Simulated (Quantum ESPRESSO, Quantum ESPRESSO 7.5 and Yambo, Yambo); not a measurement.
# FeS2 (Marcasite): G0W0 with Yambo, start to end

How does a plane-wave GW calculation on FeS2 (Marcasite) run from the first input to the gap?

Main program and level: Quantum ESPRESSO 7.5 and Yambo 5.3.0; PBE and many-body steps on it, plane waves.

The database entry behind the starting cell differs from later determinations by our own check (an axis about 0.6 % short against later determinations), so it need not match the best structure at ambient conditions.

## Step 1: Starting point

The structure is orthorhombic, space group Pnnm (No. 58). The conventional cell has a = 4.440 Å, b = 5.390 Å, c = 3.370 Å, α = 90.00°, β = 90.00°, γ = 90.00°. Nearest to Fe lie 6 S at 2.21 to 2.24 Å. Nearest to S lie 3 Fe at 2.21 to 2.24 Å and 1 S at 2.25 Å. Farther neighbours and most contacts between anions are not listed.

The cell and positions come from the Crystallography Open Database and are kept as given unless a step says otherwise.

## Step 2: Ground state

This step: Quantum ESPRESSO 7.5; DFT, PBE, plane waves, norm-conserving pseudopotentials.

The ground-state density comes first.

Contents of pw.in:

```
&control
  calculation = 'scf'
  prefix = 'x'
  outdir = 'o'
  pseudo_dir = 'pseudo'
/
&system
  ibrav = 0
  nat = 6
  ntyp = 2
  ecutwfc = 82.0
  nbnd = 35
  force_symmorphic = .true.
/
&electrons
  conv_thr = 1e-10
  electron_maxstep = 80
  mixing_beta = 0.5
/
ATOMIC_SPECIES
  Fe 55.845 Fe.upf
  S 32.06 S.upf
CELL_PARAMETERS angstrom
  4.4400000000 0.0000000000 0.0000000000
  0.0000000000 5.3900000000 0.0000000000
  0.0000000000 0.0000000000 3.3700000000
ATOMIC_POSITIONS crystal
  Fe 0.0000000000 0.0000000000 0.0000000000
  Fe 0.5000000000 0.5000000000 0.5000000000
  S 0.2030000000 0.3750000000 0.0000000000
  S 0.2970000000 0.8750000000 0.5000000000
  S 0.7970000000 0.6250000000 0.0000000000
  S 0.7030000000 0.1250000000 0.5000000000
K_POINTS automatic
  6 4 6 0 0 0
```

Launch:

```
$ OMP_NUM_THREADS=1 mpirun -n 4 pw.x -nk 4 -in pw.in > pw.out
```

Output:

```text
Program PWSCF v.7.5 starts

     This program is part of the open-source Quantum ESPRESSO suite
     for quantum simulation of materials; please cite
         "P. Giannozzi et al., J. Phys.:Condens. Matter 21 395502 (2009);
         "P. Giannozzi et al., J. Phys.:Condens. Matter 29 465901 (2017);
         "P. Giannozzi et al., J. Chem. Phys. 152 154105 (2020);
     in publications or presentations arising from this work. More details at
     Message from routine setup:
     using ibrav=0 with symmetry is DISCOURAGED, use correct ibrav instead

     G-vector sticks info

     bravais-lattice index     =            0
     lattice parameter (alat)  =       8.3904  a.u.
     unit-cell volume          =     544.2497 (a.u.)^3
     number of atoms/cell      =            6
     number of atomic types    =            2
     number of electrons       =        56.00
     number of Kohn-Sham states=           35
     kinetic-energy cutoff     =      82.0000  Ry
     charge density cutoff     =     328.0000  Ry
     scf convergence threshold =      1.0E-10
     mixing beta               =       0.5000
     number of iterations used =            8  plain     mixing
     Exchange-correlation= PBE
                           (   1   4   3   4   0   0   0)

     celldm(1)=   8.390384  celldm(2)=   0.000000  celldm(3)=   0.000000
     celldm(4)=   0.000000  celldm(5)=   0.000000  celldm(6)=   0.000000

     crystal axes: (cart. coord. in units of alat)
               a(1) = (   1.000000   0.000000   0.000000 )
               a(2) = (   0.000000   1.213964   0.000000 )
               a(3) = (   0.000000   0.000000   0.759009 )

     reciprocal axes: (cart. coord. in units 2 pi/alat)
               b(1) = (  1.000000  0.000000  0.000000 )
               b(2) = (  0.000000  0.823748  0.000000 )
               b(3) = (  0.000000  0.000000  1.317507 )
     Pseudo is Norm-conserving + core correction, Zval = 16.0
     Generated using ONCVPSP code by D. R. Hamann
     Using radial grid of 1426 points,  6 beta functions with:
     Pseudo is Norm-conserving + core correction, Zval =  6.0
     Generated using ONCVPSP code by D. R. Hamann
     Using radial grid of 1146 points,  6 beta functions with:
     Fe               16.00    55.84500     Fe( 1.00)
     S                 6.00    32.06000     S ( 1.00)

      4 Sym. Ops., with inversion, found

   Cartesian axes

     site n.     atom                  positions (alat units)
         1        Fe     tau(   1) = (   0.0000000   0.0000000   0.0000000  )
         2        Fe     tau(   2) = (   0.5000000   0.6069820   0.3795045  )
         3        S      tau(   3) = (   0.2030000   0.4552365   0.0000000  )
         4        S      tau(   4) = (   0.2970000   1.0622185   0.3795045  )
         5        S      tau(   5) = (   0.7970000   0.7587275   0.0000000  )
         6        S      tau(   6) = (   0.7030000   0.1517455   0.3795045  )

     number of k points=    56
                       cart. coord. in units 2pi/alat
        k(    1) = (   0.0000000   0.0000000   0.0000000), wk =   0.0138889
        k(    2) = (   0.0000000   0.0000000   0.2195846), wk =   0.0277778
        k(    3) = (   0.0000000   0.0000000   0.4391691), wk =   0.0277778
        k(    4) = (   0.0000000   0.0000000  -0.6587537), wk =   0.0138889
        k(    5) = (   0.0000000   0.2059369   0.0000000), wk =   0.0277778
        k(    6) = (   0.0000000   0.2059369   0.2195846), wk =   0.0555556
        k(    7) = (   0.0000000   0.2059369   0.4391691), wk =   0.0555556
        k(    8) = (   0.0000000   0.2059369  -0.6587537), wk =   0.0277778
        k(    9) = (   0.0000000  -0.4118738   0.0000000), wk =   0.0138889
        k(   10) = (   0.0000000  -0.4118738   0.2195846), wk =   0.0277778
     [... 44 further rows ...]
        k(   55) = (  -0.3333333   0.2059369  -0.4391691), wk =   0.0555556
        k(   56) = (  -0.3333333   0.2059369   0.6587537), wk =   0.0277778

     Dense  grid:    54623 G-vectors     FFT dimensions: (  50,  60,  40)

     Initial potential from superposition of free atoms

     starting charge      55.9991, renormalised to      56.0000
     Starting wfcs are   36 randomized atomic wfcs

     per-process dynamical memory:    92.7 Mb

     Self-consistent Calculation

     iteration #  1     ecut=    82.00 Ry     beta= 0.50

     total energy              =    -589.13709285 Ry
     estimated scf accuracy    <       1.31979214 Ry

     iteration #  2     ecut=    82.00 Ry     beta= 0.50

     total energy              =    -588.75153348 Ry
     estimated scf accuracy    <      11.66530749 Ry

     iteration #  3     ecut=    82.00 Ry     beta= 0.50

     total energy              =    -589.84835774 Ry
     estimated scf accuracy    <       0.04241535 Ry

     iteration #  4     ecut=    82.00 Ry     beta= 0.50

     total energy              =    -589.85637076 Ry
     estimated scf accuracy    <       0.07368421 Ry

     iteration #  5     ecut=    82.00 Ry     beta= 0.50

     total energy              =    -589.85556451 Ry
     estimated scf accuracy    <       0.10319129 Ry

     iteration #  6     ecut=    82.00 Ry     beta= 0.50

     total energy              =    -589.86132441 Ry
     estimated scf accuracy    <       0.00197490 Ry

     iteration #  7     ecut=    82.00 Ry     beta= 0.50

     total energy              =    -589.86166232 Ry
     estimated scf accuracy    <       0.00011516 Ry

     iteration #  8     ecut=    82.00 Ry     beta= 0.50

     total energy              =    -589.86168584 Ry
     estimated scf accuracy    <       0.00000591 Ry

     iteration #  9     ecut=    82.00 Ry     beta= 0.50

     total energy              =    -589.86168743 Ry
     estimated scf accuracy    <       0.00000075 Ry

     iteration # 10     ecut=    82.00 Ry     beta= 0.50

     total energy              =    -589.86168756 Ry
     estimated scf accuracy    <       0.00000003 Ry

     iteration # 11     ecut=    82.00 Ry     beta= 0.50

     total energy              =    -589.86168757 Ry
     estimated scf accuracy    <          3.2E-09 Ry

     iteration # 12     ecut=    82.00 Ry     beta= 0.50

     total energy              =    -589.86168757 Ry
     estimated scf accuracy    <          6.6E-10 Ry

     iteration # 13     ecut=    82.00 Ry     beta= 0.50

     End of self-consistent calculation

          k = 0.0000 0.0000 0.0000 (  6807 PWs)   bands (ev):

   -73.9048 -73.9046 -40.0984 -40.0975 -39.9713 -39.9712 -39.9165 -39.9156
    -4.1002  -1.6923   0.1407   0.8723   5.0422   6.5173   7.1523   7.7332
     8.5072   8.6394   8.9661   9.1154   9.2920  11.2935  11.3015  11.5892
    11.7616  11.9439  11.9811  12.2306  13.8886  14.1525  15.4082  15.8072
    16.0837  16.4883  18.0455

          k = 0.0000 0.0000 0.2196 (  6801 PWs)   bands (ev):

   -73.9047 -73.9045 -40.0981 -40.0973 -39.9710 -39.9708 -39.9194 -39.9186
    -3.8553  -1.6707   0.2575   0.8970   5.3193   6.5318   7.2036   7.3630
     7.7483   8.4453   8.8085   9.1899   9.6725   9.8278  11.2434  11.6722
    11.7281  11.8364  12.4893  12.5613  14.2018  14.2370  14.9393  15.4619
    15.5975  15.9055  19.0730

          k = 0.0000 0.0000 0.4392 (  6804 PWs)   bands (ev):

   -73.9044 -73.9043 -40.0976 -40.0971 -39.9703 -39.9701 -39.9252 -39.9247
    -3.1918  -1.7943   0.5387   0.9150   5.6726   6.4218   6.7699   7.0382
     7.6602   8.0641   8.1075   8.7090   9.1917  10.3112  11.1920  11.2389
    11.6788  11.8421  12.5269  12.6717  14.0429  14.3544  14.4557  14.8270
    14.9047  15.3971  18.1933

          k = 0.0000 0.0000-0.6588 (  6846 PWs)   bands (ev):

     [... further k-points ...]

     highest occupied, lowest unoccupied level (ev):    12.7309   13.5674

!    total energy              =    -589.86168757 Ry
     estimated scf accuracy    <          1.1E-11 Ry

     The total energy is the sum of the following terms:
     one-electron contribution =    -314.97210244 Ry
     hartree contribution      =     187.86336581 Ry
     xc contribution           =     -96.79269694 Ry
     ewald contribution        =    -365.96025400 Ry

     convergence has been achieved in  13 iterations

     XML data file, charge density, pseudopotentials, collected wavefunctions

=------------------------------------------------------------------------------=
   JOB DONE.
=------------------------------------------------------------------------------=
```

Elapsed: 78 s, on 4 MPI ranks of Arm Neoverse V1, shared host; peak memory 0.57 GiB; 5.2 min of CPU time.

This step gave:

| Item | Value |
| --- | --- |
| total energy | -8025.4771 eV |
| gap | 0.8366 eV |
| k of the valence top | 0.3333, 0, 0.1667 |
| k of the conduction bottom | 0, -0.5, -0.5 |
| least direct gap | 1.128 eV |

The gap is indirect, with the least direct gap 0.29 eV higher.

## Step 3: Bands along the symmetry lines

The cheap functional maps the bands first; the places of the edges decide which points the dearer methods must see.

Contents of pw.in:

```
&control
  calculation = 'bands'
  prefix = 'x'
  outdir = 'o'
  pseudo_dir = 'pseudo'
/
&system
  ibrav = 0
  nat = 6
  ntyp = 2
  ecutwfc = 82.0
  nbnd = 34
  force_symmorphic = .true.
/
&electrons
  conv_thr = 1e-9
  electron_maxstep = 80
  diago_full_acc = .true.
  diago_thr_init = 5e-6
/
ATOMIC_SPECIES
  Fe 55.845 Fe.upf
  S 32.06 S.upf
CELL_PARAMETERS angstrom
  4.4400000000 0.0000000000 0.0000000000
  0.0000000000 5.3900000000 0.0000000000
  0.0000000000 0.0000000000 3.3700000000
ATOMIC_POSITIONS crystal
  Fe 0.0000000000 0.0000000000 0.0000000000
  Fe 0.5000000000 0.5000000000 0.5000000000
  S 0.2030000000 0.3750000000 0.0000000000
  S 0.2970000000 0.8750000000 0.5000000000
  S 0.7970000000 0.6250000000 0.0000000000
  S 0.7030000000 0.1250000000 0.5000000000
K_POINTS crystal
  100
  0.00000000 0.00000000 0.00000000 1
  0.06250000 0.00000000 0.00000000 1
  0.12500000 0.00000000 0.00000000 1
  0.18750000 0.00000000 0.00000000 1
  0.25000000 0.00000000 0.00000000 1
  0.31250000 0.00000000 0.00000000 1
  0.37500000 0.00000000 0.00000000 1
  0.43750000 0.00000000 0.00000000 1
  0.50000000 0.00000000 0.00000000 1
  0.50000000 0.06250000 0.00000000 1
  0.50000000 0.12500000 0.00000000 1
  0.50000000 0.18750000 0.00000000 1
  0.50000000 0.25000000 0.00000000 1
  0.50000000 0.31250000 0.00000000 1
  0.50000000 0.37500000 0.00000000 1
  0.50000000 0.43750000 0.00000000 1
  0.50000000 0.50000000 0.00000000 1
  0.43750000 0.50000000 0.00000000 1
  0.37500000 0.50000000 0.00000000 1
  0.31250000 0.50000000 0.00000000 1
  0.25000000 0.50000000 0.00000000 1
  0.18750000 0.50000000 0.00000000 1
  0.12500000 0.50000000 0.00000000 1
  0.06250000 0.50000000 0.00000000 1
  0.00000000 0.50000000 0.00000000 1
  0.00000000 0.43750000 0.00000000 1
  0.00000000 0.37500000 0.00000000 1
  0.00000000 0.31250000 0.00000000 1
  0.00000000 0.25000000 0.00000000 1
  0.00000000 0.18750000 0.00000000 1
  0.00000000 0.12500000 0.00000000 1
  0.00000000 0.06250000 0.00000000 1
  0.00000000 0.00000000 0.00000000 1
  0.00000000 0.00000000 0.06250000 1
  0.00000000 0.00000000 0.12500000 1
  0.00000000 0.00000000 0.18750000 1
  0.00000000 0.00000000 0.25000000 1
  0.00000000 0.00000000 0.31250000 1
  0.00000000 0.00000000 0.37500000 1
  0.00000000 0.00000000 0.43750000 1
  0.00000000 0.00000000 0.50000000 1
  0.06250000 0.00000000 0.50000000 1
  0.12500000 0.00000000 0.50000000 1
  0.18750000 0.00000000 0.50000000 1
  0.25000000 0.00000000 0.50000000 1
  0.31250000 0.00000000 0.50000000 1
  0.37500000 0.00000000 0.50000000 1
  0.43750000 0.00000000 0.50000000 1
  0.50000000 0.00000000 0.50000000 1
  0.50000000 0.06250000 0.50000000 1
  0.50000000 0.12500000 0.50000000 1
  0.50000000 0.18750000 0.50000000 1
  0.50000000 0.25000000 0.50000000 1
  0.50000000 0.31250000 0.50000000 1
  0.50000000 0.37500000 0.50000000 1
  0.50000000 0.43750000 0.50000000 1
  0.50000000 0.50000000 0.50000000 1
  0.43750000 0.50000000 0.50000000 1
  0.37500000 0.50000000 0.50000000 1
  0.31250000 0.50000000 0.50000000 1
  0.25000000 0.50000000 0.50000000 1
  0.18750000 0.50000000 0.50000000 1
  0.12500000 0.50000000 0.50000000 1
  0.06250000 0.50000000 0.50000000 1
  0.00000000 0.50000000 0.50000000 1
  0.00000000 0.43750000 0.50000000 1
  0.00000000 0.37500000 0.50000000 1
  0.00000000 0.31250000 0.50000000 1
  0.00000000 0.25000000 0.50000000 1
  0.00000000 0.18750000 0.50000000 1
  0.00000000 0.12500000 0.50000000 1
  0.00000000 0.06250000 0.50000000 1
  0.00000000 0.00000000 0.50000000 1
  0.50000000 0.00000000 0.00000000 1
  0.50000000 0.00000000 0.06250000 1
  0.50000000 0.00000000 0.12500000 1
  0.50000000 0.00000000 0.18750000 1
  0.50000000 0.00000000 0.25000000 1
  0.50000000 0.00000000 0.31250000 1
  0.50000000 0.00000000 0.37500000 1
  0.50000000 0.00000000 0.43750000 1
  0.50000000 0.00000000 0.50000000 1
  0.00000000 0.50000000 0.00000000 1
  0.00000000 0.50000000 0.06250000 1
  0.00000000 0.50000000 0.12500000 1
  0.00000000 0.50000000 0.18750000 1
  0.00000000 0.50000000 0.25000000 1
  0.00000000 0.50000000 0.31250000 1
  0.00000000 0.50000000 0.37500000 1
  0.00000000 0.50000000 0.43750000 1
  0.00000000 0.50000000 0.50000000 1
  0.50000000 0.50000000 0.00000000 1
  0.50000000 0.50000000 0.06250000 1
  0.50000000 0.50000000 0.12500000 1
  0.50000000 0.50000000 0.18750000 1
  0.50000000 0.50000000 0.25000000 1
  0.50000000 0.50000000 0.31250000 1
  0.50000000 0.50000000 0.37500000 1
  0.50000000 0.50000000 0.43750000 1
  0.50000000 0.50000000 0.50000000 1
```

Output:

```text
[banner, memory and clock lines left out]
Program PWSCF v.7.5 starts

     Atomic positions and unit cell read from directory:
     o/x.save/

     Message from routine setup:
     using ibrav=0 with symmetry is DISCOURAGED, use correct ibrav instead

     G-vector sticks info

     bravais-lattice index     =            0
     lattice parameter (alat)  =       8.3904  a.u.
     unit-cell volume          =     544.2497 (a.u.)^3
     number of atoms/cell      =            6
     number of atomic types    =            2
     number of electrons       =        56.00
     number of Kohn-Sham states=           34
     kinetic-energy cutoff     =      82.0000  Ry
     charge density cutoff     =     328.0000  Ry
     Exchange-correlation= PBE
                           (   1   4   3   4   0   0   0)

     celldm(1)=   8.390384  celldm(2)=   0.000000  celldm(3)=   0.000000
     celldm(4)=   0.000000  celldm(5)=   0.000000  celldm(6)=   0.000000

     crystal axes: (cart. coord. in units of alat)
               a(1) = (   1.000000   0.000000   0.000000 )
               a(2) = (   0.000000   1.213964   0.000000 )
               a(3) = (   0.000000   0.000000   0.759009 )

     reciprocal axes: (cart. coord. in units 2 pi/alat)
               b(1) = (  1.000000  0.000000  0.000000 )
               b(2) = (  0.000000  0.823748  0.000000 )
               b(3) = (  0.000000  0.000000  1.317507 )
     Pseudo is Norm-conserving + core correction, Zval = 16.0
     Generated using ONCVPSP code by D. R. Hamann
     Using radial grid of 1426 points,  6 beta functions with:
     Pseudo is Norm-conserving + core correction, Zval =  6.0
     Generated using ONCVPSP code by D. R. Hamann
     Using radial grid of 1146 points,  6 beta functions with:
     Fe               16.00    55.84500     Fe( 1.00)
     S                 6.00    32.06000     S ( 1.00)

      4 Sym. Ops., with inversion, found

   Cartesian axes

     site n.     atom                  positions (alat units)
         1        Fe     tau(   1) = (   0.0000000   0.0000000   0.0000000  )
         2        Fe     tau(   2) = (   0.5000000   0.6069820   0.3795045  )
         3        S      tau(   3) = (   0.2030000   0.4552365   0.0000000  )
         4        S      tau(   4) = (   0.2970000   1.0622185   0.3795045  )
         5        S      tau(   5) = (   0.7970000   0.7587275   0.0000000  )
         6        S      tau(   6) = (   0.7030000   0.1517455   0.3795045  )

     number of k points=   100

     Number of k-points >= 100: set verbosity='high' to print them.

     Dense  grid:    54623 G-vectors     FFT dimensions: (  50,  60,  40)

     The potential is recalculated from file :
     o/x.save/charge-density

     Starting wfcs are   36 randomized atomic wfcs

     Band Structure Calculation

     End of band structure calculation

     Number of k-points >= 100: set verbosity='high' to print the bands.

     XML data file, pseudopotentials, collected wavefunctions
```

Run time: 32 s. Hardware: 4 MPI ranks; peak memory 0.34 GiB; 2.1 min of CPU time.

Numbers from this step:

* gap: 0.7870 eV
* k of the valence top: 0.4375, 0, 0
* k of the conduction bottom: 0, 0.5, 0.5
* least direct gap: 1.118 eV

The gap is 0.787 eV, −0.050 eV from the run before at this level.

Electronic bands along the path, in eV, zero at the top of the highest filled band:

| point | band 25 | band 26 | band 27 | band 28 | band 29 | band 30 | band 31 | band 32 |
| --- | --- | --- | --- | --- | --- | --- | --- | --- |
| Γ | -1.02 | -0.84 | -0.80 | -0.55 | 1.11 | 1.37 | 2.63 | 3.03 |
| halfway | -0.90 | -0.79 | -0.79 | -0.37 | 1.55 | 1.65 | 1.96 | 2.18 |
| X | -0.73 | -0.73 | -0.14 | -0.14 | 1.73 | 1.73 | 1.81 | 1.81 |
| halfway | -0.87 | -0.87 | -0.48 | -0.48 | 1.70 | 1.70 | 1.84 | 1.84 |
| S | -1.20 | -1.20 | -0.97 | -0.97 | 1.33 | 1.33 | 1.92 | 1.92 |
| halfway | -0.89 | -0.89 | -0.51 | -0.51 | 1.40 | 1.40 | 2.34 | 2.34 |
| Y | -0.89 | -0.89 | -0.36 | -0.36 | 1.08 | 1.08 | 2.39 | 2.39 |
| halfway | -1.01 | -0.78 | -0.64 | -0.54 | 1.04 | 1.21 | 2.59 | 2.75 |
| Γ | -1.02 | -0.84 | -0.80 | -0.55 | 1.11 | 1.37 | 2.63 | 3.03 |
| halfway | -1.04 | -1.00 | -0.19 | -0.07 | 1.53 | 1.57 | 1.60 | 2.42 |
| Z | -0.96 | -0.96 | -0.41 | -0.41 | 1.42 | 1.42 | 1.63 | 1.63 |
| halfway | -0.89 | -0.89 | -0.37 | -0.37 | 1.25 | 1.25 | 1.74 | 1.74 |
| U | -0.83 | -0.83 | -0.35 | -0.35 | 1.46 | 1.46 | 1.82 | 1.82 |
| halfway | -0.95 | -0.95 | -0.35 | -0.35 | 1.51 | 1.51 | 1.73 | 1.73 |
| R | -0.67 | -0.67 | -0.37 | -0.37 | 1.53 | 1.53 | 2.04 | 2.04 |
| halfway | -1.14 | -1.14 | -0.38 | -0.38 | 1.15 | 1.15 | 2.21 | 2.21 |
| T | -1.50 | -1.50 | -0.38 | -0.38 | 0.79 | 0.79 | 2.17 | 2.17 |
| halfway | -1.05 | -1.05 | -0.40 | -0.40 | 1.04 | 1.04 | 2.01 | 2.01 |
| Z | -0.96 | -0.96 | -0.41 | -0.41 | 1.42 | 1.42 | 1.63 | 1.63 |
| jump to X | -0.73 | -0.73 | -0.14 | -0.14 | 1.73 | 1.73 | 1.81 | 1.81 |
| halfway | -0.94 | -0.94 | -0.27 | -0.27 | 1.01 | 1.01 | 2.14 | 2.14 |
| U | -0.83 | -0.83 | -0.35 | -0.35 | 1.46 | 1.46 | 1.82 | 1.82 |
| jump to Y | -0.89 | -0.89 | -0.36 | -0.36 | 1.08 | 1.08 | 2.39 | 2.39 |
| halfway | -0.99 | -0.99 | -0.05 | -0.05 | 1.30 | 1.30 | 1.89 | 1.89 |
| T | -1.50 | -1.50 | -0.38 | -0.38 | 0.79 | 0.79 | 2.17 | 2.17 |
| jump to S | -1.20 | -1.20 | -0.97 | -0.97 | 1.33 | 1.33 | 1.92 | 1.92 |

(Part 1 of 3 ends here.)

[Paths, hosts, dates, memory and timing lines, banners, echoed tables and standing remarks are left out of the program output.]

[Logs are printed without paths, hosts, clocks, repeated set-up lines and the standing remarks that a program may print on its own settings, such as how far it seeks lower states.]

[Runs of the session that timed out or met a known fault of the program may be left out.]

[Hosts, paths, dates, database ids (printed as entryN), source tags and the programs' standing remarks are cut or masked in the printed files.]
